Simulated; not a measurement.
# The valence band of LiPF6 as photoemission sees it, part 4 of 4

Aim: the valence spectrum of LiPF6 from He I to hard X-rays, and which orbitals make each feature.

DFT, PBEsol, plane-wave PAW, default files, scalar-relativistic (the session's first sound run).

So far. Step 3 (With r²SCAN): At this level the gap is 9.33 eV on the path. Step 4 (With LDA): At this level the gap is 8.10 eV on the path.

### 5. Other settings

This step: DFT, PBEsol, plane-wave PAW, default files, scalar-relativistic; changed: scf.lower_state_search = "light", scf.eigensolver.kind = "davidson", basis.precision = "f64".

Some settings are changed to see whether the read-outs move.

File input.yaml:

```yaml
crystal:
  lattice:
    - [2.4012630203, 1.3863698512, 4.1537747338]
    - [-2.4012630203, 1.3863698512, 4.1537747338]
    - [0.0, -2.7727397023, 4.1537747338]
  atoms:
    - { symbol: P, position: [0.0, 0.0, 0.0] }
    - { symbol: F, position: [0.32608429, 0.1169386, 0.7813682] }
    - { symbol: F, position: [0.7813682, 0.32608429, 0.1169386] }
    - { symbol: F, position: [0.1169386, 0.7813682, 0.32608429] }
    - { symbol: F, position: [0.2186318, 0.67391571, 0.8830614] }
    - { symbol: F, position: [0.8830614, 0.2186318, 0.67391571] }
    - { symbol: F, position: [0.67391571, 0.8830614, 0.2186318] }
    - { symbol: Li, position: [0.5, 0.5, 0.5] }
kpoints:
  mp_grid: { grid: [6, 6, 6] }
scf:
  occupations: { method: fermi_dirac, width: 0.02 }
  n_extra_bands: 20
  lower_state_search: light
  eigensolver: { kind: davidson }
hamiltonian:
  xc: pbesol
  pseudopotentials: { kind: paw }
output:
  forces: true
  stress: true
  dos:
    projected: true
    de: 0.05
    e_range: [-28, 12]
    nscf_kmesh: { grid: [10, 10, 10] }
basis:
  precision: f64
```

The run is started by

```bash
> dft run input.yaml --threads 2 --pin off --max-ram 4096MiB --backend cpu --events-out ev --progress --plain --runs-dir out
```

Numbers of over 12 decimals in the logs are rounded to 6 here.

The program printed:

```text
[...]
Crystal: 8 atoms, lattice volume = 82.968 Å³
Basis set: ecut = 420 eV, 1627 PW (Γ), exchange–correlation on 72×72×72 points (8 copies of the dense FFT grid, shifted against one another)
Bands: 45, of which v1, the nominal top of the filled ones, is band 25 counted from 1 (24 counted from 0)
Symmetry: 6 space group operations
[...]
k-points: 40 of 216
[...]
SCF iter   1: F=—  HF=-5751.223799 eV  |F-HF|=—  |Δ(HF+E_count)|=         —  Δρ=1.47e-2  dr2=1.02e-1  ethr=1.77e-3  ⟨swp⟩=10.8  Hψ=9264  notcnv=0
[...]
SCF iter   6: F=-5751.191682 eV  HF=-5751.191682 eV  |F-HF|=1.16e-9  |Δ(HF+E_count)|=   5.25e-7  Δρ=7.47e-6  dr2=1.38e-8  ethr=5.87e-10  ⟨swp⟩=4.0  Hψ=3963  notcnv=0
SCF 1 converged in 6 iterations: F = -5751.191682 eV  dr2 = 1.38e-8
  Residual-converged pass: ⟨swp⟩=3.0  Hψ=3132  notcnv=0  max |occ|·‖R‖ = 6.3e-6 eV (tolerance 6.7e-6 eV)  dr2=1.39e-8  dr2_onsite=2.24e-9  max |Δocc| = 0.0e0
[...]
SCF converged after 6 iterations
Free energy (F): -5751.191682 eV
[...]
Internal energy: -5751.191682 eV  (E = F + TS)
E sigma→0 (E₀):  -5751.191682 eV
Fermi energy:    4.679434 eV
[...]
--- Forces (eV/Å), atoms counted from 1 ---
  atom   1  P      0.00000000     0.00000000    -0.00000000
  atom   2  F      0.06618034     0.07913892     0.06047405
  atom   3  F     -0.10162649     0.01774439     0.06047405
  atom   4  F      0.03544615    -0.09688331     0.06047405
  atom   5  F      0.10162649    -0.01774439    -0.06047405
  atom   6  F     -0.03544615     0.09688331    -0.06047405
  atom   7  F     -0.06618034    -0.07913892    -0.06047405
  atom   8  Li     0.00000000     0.00000000    -0.00000000
  max |Σ_I F_I| component: 1.39e-17 eV/Å
--- Stress (GPa, compression-positive) ---
        2.988623       0.000001      -0.000000
       -0.000001       2.988623       0.000000
       -0.000000       0.000000       3.290523
  P = ⅓ Tr σ = 3.0893 GPa (30.893 kbar)
--- Band table (eV; the first three rows and the last of 40) ---
  k-point 0: bands = [... 21 lower, -0.1320, 0.1705, 0.5028, 0.5028, 8.7693, 12.6325, 13.3677, 13.7418, ... 16 higher]
  k-point 1: bands = [... 21 lower, -0.1629, 0.2396, 0.4915, 0.5059, 9.0639, 12.4758, 13.6426, 13.7469, ... 16 higher]
  k-point 2: bands = [... 21 lower, -0.1793, 0.3276, 0.4425, 0.4880, 9.6408, 12.4939, 13.6055, 14.3471, ... 16 higher]
  k-point 39: bands = [... 21 lower, -0.1755, 0.1653, 0.4053, 0.4053, 9.9847, 12.4379, 13.4904, 15.1791, ... 16 higher]
```

It took 19 s on 2 threads of Arm Neoverse V1, shared host; peak memory 0.52 GiB.

This step gave:

```
free energy                                    : -5751.1917 eV
Fermi energy                                   : 4.679 eV
pressure                                       : 3.089 GPa
gap on the k-mesh                              : 8.263 eV
share of occupied states in no projected shell : 0.0087 of the occupied states in the window
```

The two runs compared:

```
              quantity  this run  base run  difference
gap on the k-mesh (eV)    8.2634    8.2634     -4.7e-5
```

The gap on the k-mesh moves by 0.00 eV at most against the base run, and the converged energy is the same to the last digits.

### 6. Other settings

This step: DFT, PBEsol, plane-wave PAW, default files, scalar-relativistic; changed: scf.occupations.method = "methfessel_paxton", scf.occupations.width = 0.001.

Some settings are changed to see whether the read-outs move.

Changes to input.yaml since step 5:

```diff
@@ -17,6 +17,4 @@
 scf:
-  occupations: { method: fermi_dirac, width: 0.02 }
+  occupations: { method: methfessel_paxton, width: 0.001 }
   n_extra_bands: 20
-  lower_state_search: light
-  eigensolver: { kind: davidson }
 hamiltonian:
@@ -32,3 +30 @@
     nscf_kmesh: { grid: [10, 10, 10] }
-basis:
-  precision: f64
```

The program printed:

```text
[...]
Crystal: 8 atoms, lattice volume = 82.968 Å³
Basis set: ecut = 420 eV, 1627 PW (Γ), exchange–correlation on 72×72×72 points (8 copies of the dense FFT grid, shifted against one another)
Bands: 45, of which v1, the nominal top of the filled ones, is band 25 counted from 1 (24 counted from 0)
Symmetry: 6 space group operations
[...]
k-points: 40 of 216
[...]
SCF iter   1: F=—  HF=-5751.223065 eV  |F-HF|=—  |Δ(HF+E_count)|=         —  Δρ=1.46e-2  dr2=9.85e-2  ethr=1.77e-3  ⟨swp⟩=8.0  Hψ=10789  notcnv=0  defer=54
[...]
SCF iter   6: F=-5751.191682 eV  HF=-5751.191682 eV  |F-HF|=2.51e-9  |Δ(HF+E_count)|=   4.71e-7  S|Δr|=    0.00e0  Δρ=3.37e-6  dr2=8.02e-9  ethr=2.00e-10  ⟨swp⟩=11.7  Hψ=10355  notcnv=0
SCF 1 converged in 6 iterations: F = -5751.191682 eV  dr2 = 8.02e-9
[...]
SCF converged after 6 iterations
Stability not checked: this state was not tested for a lower state beside it, because cold or Methfessel-Paxton smearing, or corrected tetrahedra, fill the levels in a way that the test cannot read (fill_not_monotonic; see scf.lower_state_search)
Free energy (F): -5751.191682 eV
[...]
Internal energy: -5751.191682 eV  (E = F + TS)
E sigma→0 (E₀):  -5751.191682 eV
Fermi energy:    4.637576 eV
Step filling:    the computed levels leave a gap of 8.2634 eV = 8263.4 smearing widths at the electron count; against every level under it full and every level over it empty, smearing changes F+E_penalty+E_count by +0.00e0 meV and its σ→0 estimate by +0.00e0 meV
[...]
--- Forces (eV/Å), atoms counted from 1 ---
  atom   1  P      0.00000000     0.00000000    -0.00000000
  atom   2  F      0.06616332     0.07909440     0.06043884
  atom   3  F     -0.10157942     0.01775191     0.06043884
  atom   4  F      0.03541610    -0.09684632     0.06043884
  atom   5  F      0.10157942    -0.01775191    -0.06043884
  atom   6  F     -0.03541610     0.09684632    -0.06043884
  atom   7  F     -0.06616332    -0.07909440    -0.06043884
  atom   8  Li     0.00000000    -0.00000000    -0.00000000
  max |Σ_I F_I| component: 1.05e-30 eV/Å
--- Stress (GPa, compression-positive) ---
        2.988236      -0.000001      -0.000000
        0.000001       2.988236       0.000000
       -0.000000       0.000000       3.290181
  P = ⅓ Tr σ = 3.0889 GPa (30.889 kbar)
--- Band table (eV; the first three rows and the last of 40) ---
  k-point 0: bands = [... 21 lower, -0.1320, 0.1704, 0.5027, 0.5027, 8.7693, 12.6324, 13.3677, 13.7417, ... 16 higher]
  k-point 1: bands = [... 21 lower, -0.1630, 0.2396, 0.4914, 0.5059, 9.0638, 12.4758, 13.6425, 13.7469, ... 16 higher]
  k-point 2: bands = [... 21 lower, -0.1794, 0.3275, 0.4424, 0.4879, 9.6408, 12.4939, 13.6055, 14.3471, ... 16 higher]
  k-point 39: bands = [... 21 lower, -0.1756, 0.1652, 0.4052, 0.4052, 9.9847, 12.4379, 13.4905, 15.1791, ... 16 higher]
```

Wall time 19 s (2 threads); peak memory 0.53 GiB; 37 s of CPU time.

Numbers from this step:

| Item | Value |
| --- | --- |
| Fermi energy | 4.638 eV |

Simulated valence spectra by photon energy, shown to 13 eV, since a deeper line would dwarf them at some energies; the 100 % can be that line's tail at the edge; this run's widths, added to any smearing of the DOS itself: Gaussian 0.15 eV, Lorentzian 0.05 eV plus 0.08 an eV of depth. Table of intensity by binding energy, zero at the valence-band maximum; values in % of the maximum within 13 eV:

```
binding energy (eV)  100 eV  150 eV  1486.7 eV  5414.7 eV
               -1.0   0.752   0.769       1.17       1.78
               -0.5    1.63    1.65       2.08       2.56
                0.0    68.0    68.0       68.1       53.8
                0.5    11.3    11.3       11.9       10.5
                1.0    58.2    58.3       59.2       48.6
                1.5    35.5    35.6       37.6       33.7
                2.0    8.43    8.48       9.63       9.97
                2.5    19.1    19.1       20.9       20.3
                3.0    33.7    33.8       36.3       33.8
                3.5    32.5    32.6       34.8       32.1
                4.0    6.64    6.72       8.62       10.7
                4.5    4.11    4.27       7.54       12.5
                5.0    11.0    11.5       23.1       40.6
                5.5    25.5    26.9       53.7       93.9
                6.0    6.95    7.33       15.1       27.2
                6.5    2.39    2.54       6.10       12.4
                7.0    1.58    1.72       5.22       12.2
                7.5    1.90    2.12       8.05       20.9
                8.0    4.71    5.33       22.7       61.6
                8.5    5.52    6.25       26.8       73.4
                9.0    1.90    2.16       9.28       25.1
                9.5   0.874    1.00       4.47       11.9
               10.0   0.552   0.647       3.08       8.09
               10.5   0.411   0.495       2.56       6.71
               11.0   0.338   0.419       2.37       6.21
               11.5   0.298   0.379       2.34       6.14
               12.0   0.275   0.360       2.40       6.33
               12.5   0.264   0.356       2.54       6.73
```

Spectra as before, but with a recipe of its own (widths, and in some runs the light), which changes peak heights and what is resolved: Gaussian 0.15 eV, Lorentzian 0.05 eV plus 0.08 times the binding energy, linear light, analyser at 54.7°, Fermi edge at 20 K; some photon energies differ too.

Side by side:

```
              quantity  this run  base run  difference
gap on the k-mesh (eV)    8.2634    8.2634     -3.3e-6
```

The gap on the k-mesh moves by 0.00 eV at most against the base run, and the converged energy is the same to the last digits.

### 7. Summary of results

```
least gap on the mesh and the path                           : 8.26 eV
strongest listed peak within 13 eV of the zero, at 1486.7 eV : 5.4 eV binding, mostly F 2s
PBEsol (25 s on 2 threads)                                   : gap 8.26 eV, highest Al Kα peak within 13 eV at 5.4 eV (F 2s)
r²SCAN (44 s on 2 threads)                                   : gap 9.33 eV, highest Al Kα peak within 13 eV at 8.3 eV (F 2s)
LDA (25 s on 2 threads)                                      : gap 8.10 eV, highest Al Kα peak within 13 eV at 5.4 eV (F 2s)
other settings (19 s on 2 threads)                           : gap 8.26 eV, highest Al Kα peak within 13 eV at 0.1 eV (F 2p)
other settings #2 (19 s on 2 threads)                        : gap 8.26 eV, highest Al Kα peak within 13 eV at 0.1 eV (F 2p)
```

What this shows: LiPF6 is an insulator or semiconductor at the base level (gap 8.26 eV), and its valence spectrum changes with photon energy as the shells' cross sections do. At 1486.7 eV the valence spectrum has its highest listed peaks within 13 eV at 0.1 eV (F 2p), 1.0 eV (F 2p), 2.9 eV (F 2p), 5.4 eV (F 2s) and 8.3 eV (F 2s), and the deeper F 2s line at 21.3 eV is higher still. The shell named is the one with most of the intensity, cross sections included, not always the one with most states there. In the main run, from 1486.7 eV towards hard X-rays the F 2s share grows by 12 points, as its cross section falls more slowly with photon energy than those of the shells it gains on. With r²SCAN, the gap on the path moves from 8.26 to 9.33 eV. With LDA, the gap on the path moves from 8.26 to 8.10 eV. At 60 eV the area is led by F 2p (89 %), at 8047.8 eV by F 2s (91 %), since cross sections fall faster with photon energy for shells of higher angular momentum. These are Kohn–Sham levels; self-energy shifts and satellites are missing. Each run has its own recipe for the spectra (widths, photon energies, in some runs the light), so peak heights and places can differ between runs for that reason too. The structure comes from a computed Materials Project entry, not from a measurement. Semilocal Kohn–Sham gaps are too small as a rule.

[Logs are printed without paths, hosts, clocks, repeated set-up lines and the standing remarks that a program may print on its own settings, such as how far it seeks lower states.]

[Hosts, paths, dates, database ids (printed as entryN), source tags and the programs' standing remarks are cut or masked in the printed files.]

[Maps of the electrostatic potential energy from the program leave out the sawtooth potential of an applied field or a dipole correction, so their vacuum need not be flat; work functions include it.]

[Peak lists hold at most the 14 tallest peaks of each spectrum; further lines can be left out.]
